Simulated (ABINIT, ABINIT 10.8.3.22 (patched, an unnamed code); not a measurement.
# NaMgF3 (Pm-3m): G0W0 on several meshes in ABINIT

Aim: the GW shift of NaMgF3 (Pm-3m) against the k mesh.

Main program and level: ABINIT 10.8.3.22 (patched build); LDA and many-body steps on it, plane waves.

Most raw output is cut from this account.

### Step 1. Starting point

It takes space group Pm-3m (No. 221, cubic). The conventional cell has a = 3.951 Å, b = 3.951 Å, c = 3.951 Å, α = 90.00°, β = 90.00°, γ = 90.00°. Nearest to Na lie 12 F at 2.79 Å. Nearest to Mg lie 6 F at 1.98 Å. F has 2 Mg at 1.98 Å and 4 Na at 2.79 Å nearest. Farther neighbours and most contacts between anions are not listed.

The cell and positions are those that the Materials Project relaxed with its own functionals (PBE, PBE+U or r2SCAN), kept fixed.

### Step 2. Empty states on the mesh, 2×2×2 mesh, 132 bands

This step: ABINIT 10.8.3.22 (patched build); DFT, LDA, plane waves, norm-conserving pseudopotentials.

The sums over transitions need many empty states on a uniform mesh; this step solves for them.

The input, run.abi:

```
acell 3*1.0 Angstrom
rprim 
  3.950839000000 0.000000000000 0.000000000000
  0.000000000000 3.950839000000 0.000000000000
  0.000000000000 0.000000000000 3.950839000000
ntypat 3
znucl 11 12 9
natom 5
typat 1 2 3 3 3
xred 
  0.000000000000 0.000000000000 0.000000000000
  0.500000000000 0.500000000000 0.500000000000
  0.500000000000 0.500000000000 0.000000000000
  0.500000000000 0.000000000000 0.500000000000
  0.000000000000 0.500000000000 0.500000000000
pp_dirpath "pseudos"
pseudos "Na.upf, Mg.upf, F.upf"
ecut 38
ngkpt 2 2 2
nshiftk 1
shiftk 0 0 0
kptopt 1
chksymbreak 0
iscf -2
irdden 1
istwfk *1
nband 132
nbdbuf 12
tolwfr 1e-09
nstep 60
prtvol 0
indata_prefix "in"
outdata_prefix "out"
tmpdata_prefix "tmp"
```

Command:

```bash
$ abinit run.abi > log
```

It took 54 s on 1 MPI rank of Arm Neoverse V2, shared host; peak memory 0.11 GiB.

This step gave:

| Property | Result |
| --- | --- |
| gap | 5.650 eV |
| k of the valence top | 0.5, 0.5, 0.5 |
| k of the conduction bottom | 0, 0, 0 |
| least direct gap | 6.107 eV |
| k points computed | 4 |
| lowest point of the top converged band, above the valence top | 76.8599 eV |

On this mesh the gap is 5.650 eV.

The density comes from a self-consistent run that is not shown.

### Step 3. Screening, 2×2×2 mesh, 60 bands, screening to 114.3 eV

The RPA dielectric matrix is built and inverted for each q.

This step: RPA screening on LDA, plane waves, norm-conserving pseudopotentials.

run.abi, as its differences from that of step 2:

```diff
@@ -23,10 +23,11 @@
 chksymbreak 0
-iscf -2
-irdden 1
 istwfk *1
-nband 132
-nbdbuf 12
-tolwfr 1e-09
-nstep 60
-prtvol 0
+occopt 1
+irdwfk 1
+optdriver 3
+nband 60
+ecuteps 4.2
+inclvkb 2
+awtr 1
+symchi 1
 indata_prefix "in"
```

Command:

```bash
$ abinit run.abi > log
```

Elapsed: 11 s, on 1 MPI rank; peak memory 0.21 GiB.

Numbers from this step:

- ε∞ with local fields, on this mesh, along the program's q direction: 1.944
- the same without local fields: 2.026
- plasma frequency: 29.91 eV
- plane waves in the screening matrix: 171

Local fields lower ε∞ by 4 %. On a Γ-centred mesh this coarse the value itself is usually too large, while a short band sum pulls it down.

### Step 4. 2×2×2

The self-energy is evaluated for the states that the input lists, and the levels follow from it, in one-shot runs by the linearised quasiparticle equation.

This step: G0W0 on LDA, plane waves, norm-conserving pseudopotentials.

run.abi, as its differences from that of step 3:

```diff
@@ -26,8 +26,17 @@
 irdwfk 1
-optdriver 3
+optdriver 4
 nband 60
+gwcalctyp 0
+ecutsigx 38
+symsigma 1
+nkptgw 2
+kptgw 
+  0.5000000000 0.5000000000 0.5000000000
+  0.0000000000 0.0000000000 0.0000000000
+bdgw 
+  18 24
+  18 22
 ecuteps 4.2
-inclvkb 2
-awtr 1
-symchi 1
+irdscr 1
+ppmodel 1
 indata_prefix "in"
```

Command:

```bash
$ abinit run.abi > log
```

Elapsed: 6.5 s, on 1 MPI rank; peak memory 0.25 GiB.

This step gave:

```
G0W0 gap on the points computed              : 10.12 eV
starting gap on the mesh                     : 5.650 eV
k of the valence top                         : 0.5, 0.5, 0.5
k of the conduction bottom                   : 0, 0, 0
Z at the valence top                         : 0.821
Z at the conduction bottom                   : 0.901
least direct G0W0 gap on the computed points : 10.62 eV
```

The gap on the mesh goes from 5.65 eV to 10.12 eV, a correction of +4.47 eV.

### Step 5. Empty states on the mesh, 4×4×4 mesh, 66 bands

This step: DFT, LDA, plane waves, norm-conserving pseudopotentials.

run.abi, as its differences from that of step 4:

```diff
@@ -18,3 +18,3 @@
 ecut 38
-ngkpt 2 2 2
+ngkpt 4 4 4
 nshiftk 1
@@ -23,20 +23,10 @@
 chksymbreak 0
+iscf -2
+irdden 1
 istwfk *1
-occopt 1
-irdwfk 1
-optdriver 4
-nband 60
-gwcalctyp 0
-ecutsigx 38
-symsigma 1
-nkptgw 2
-kptgw 
-  0.5000000000 0.5000000000 0.5000000000
-  0.0000000000 0.0000000000 0.0000000000
-bdgw 
-  18 24
-  18 22
-ecuteps 4.2
-irdscr 1
-ppmodel 1
+nband 66
+nbdbuf 6
+tolwfr 1e-09
+nstep 60
+prtvol 0
 indata_prefix "in"
```

Command:

```bash
$ abinit run.abi > log
```

The job ended after 43 s (1 MPI rank; peak memory 0.11 GiB).

Numbers from this step:

```yaml
gap: 5.650 eV
k_of_the_valence_top: 0.5, 0.5, 0.5
k_of_the_conduction_bottom: 0, 0, 0
least_direct_gap: 6.107 eV
k_points_computed: 10
lowest_point_of_the_top_converged_band_above_the_valence_top: 40.50 eV
```

On this mesh the gap is 5.650 eV.

### Step 6. Screening, 4×4×4 mesh, 60 bands, screening to 114.3 eV

This step: RPA screening on LDA, plane waves, norm-conserving pseudopotentials.

run.abi, as its differences from that of step 5:

```diff
@@ -23,10 +23,11 @@
 chksymbreak 0
-iscf -2
-irdden 1
 istwfk *1
-nband 66
-nbdbuf 6
-tolwfr 1e-09
-nstep 60
-prtvol 0
+occopt 1
+irdwfk 1
+optdriver 3
+nband 60
+ecuteps 4.2
+inclvkb 2
+awtr 1
+symchi 1
 indata_prefix "in"
```

Command:

```bash
$ abinit run.abi > log
```

The job ended after 63 s (1 MPI rank; peak memory 0.4 GiB).

Numbers from this step:

```yaml
eps_infinity_with_local_fields_on_this_mesh_along_the_program_s_q_direction: 1.883
the_same_without_local_fields: 1.964
plasma_frequency: 29.91 eV
plane_waves_in_the_screening_matrix: 171
```

### Step 7. 4×4×4

This step: G0W0 on LDA, plane waves, norm-conserving pseudopotentials.

run.abi, as its differences from that of step 6:

```diff
@@ -26,8 +26,17 @@
 irdwfk 1
-optdriver 3
+optdriver 4
 nband 60
+gwcalctyp 0
+ecutsigx 38
+symsigma 1
+nkptgw 2
+kptgw 
+  0.5000000000 0.5000000000 0.5000000000
+  0.0000000000 0.0000000000 0.0000000000
+bdgw 
+  18 24
+  18 22
 ecuteps 4.2
-inclvkb 2
-awtr 1
-symchi 1
+irdscr 1
+ppmodel 1
 indata_prefix "in"
```

Command:

```bash
$ abinit run.abi > log
```

The job ended after 13 s (1 MPI rank; peak memory 0.47 GiB).

This step gave:

* G0W0 gap on the points computed: 10.27 eV
* starting gap on the mesh: 5.650 eV
* k of the valence top: 0.5, 0.5, 0.5
* k of the conduction bottom: 0, 0, 0
* Z at the valence top: 0.819
* Z at the conduction bottom: 0.902
* least direct G0W0 gap on the computed points: 10.75 eV

Against G0W0 in ABINIT (2×2×2 mesh, 60 bands, screening to 114.3 eV, Godby-Needs plasmon pole), the gap moves by +0.148 eV.

### Step 8. Side by side

Times are wall times on 1 MPI rank of Arm Neoverse V2, shared host, good to a factor of about two. A run's time includes the screening step that it read.

| run | mesh | bands | screening cutoff (eV) | DFT gap (eV) | gap on the mesh (eV) | direct (eV) | ε∞ used | time |
| --- | --- | --- | --- | --- | --- | --- | --- | --- |
| 2×2×2 | 2×2×2 | 60 | 114.3 | 5.650 | 10.120 | 10.616 | 1.94 | 18 s |
| 4×4×4 | 4×4×4 | 60 | 114.3 | 5.650 | 10.268 | 10.748 | 1.88 | 77 s |

### Step 9. Summary of results

| Quantity | Value |
| --- | --- |
| 2×2×2 | 10.120 eV |
| 4×4×4 | 10.268 eV |
| known limits | not at the basis limit; coarse k mesh |

4×4×4: +0.148 eV against 2×2×2. Bands and cutoff are finite, so the gap is not at the basis limit. The miss can reach some tenths of an eV and take either sign; the mesh is an error of its own. In the G0W0 runs levels were corrected at 2 k points alone, so a gap called «on the mesh» is the least over those, and an edge elsewhere would be missed. The 2×2×2 mesh is coarse for this cell, which bears on the long-range parts of exchange and screening. This is the ideal cubic cell; many perovskites, halides above all, are cubic only on average, and local tilts or off-centring can widen the gap.

[Paths, hosts, dates, memory and timing lines, banners, echoed tables and standing remarks are left out of the program output.]

[Logs are printed without paths, hosts, clocks, repeated set-up lines and the standing remarks that a program may print on its own settings, such as how far it seeks lower states.]

[Runs of the session that timed out or met a known fault of the program may be left out.]

[Hosts, paths, dates, database ids (printed as entryN), source tags and the programs' standing remarks are cut or masked in the printed files.]

[G0W0 gaps are taken among the corrected bands and points alone; a level outside them can change the order at an edge.]

[Where the unnamed code stands beside ABINIT at settings called matched, ABINIT's density can come from a denser mesh and the files from another edition; pairs whose starting gaps differed by over 0.03 eV were left out, so agreement reads better than it is.]
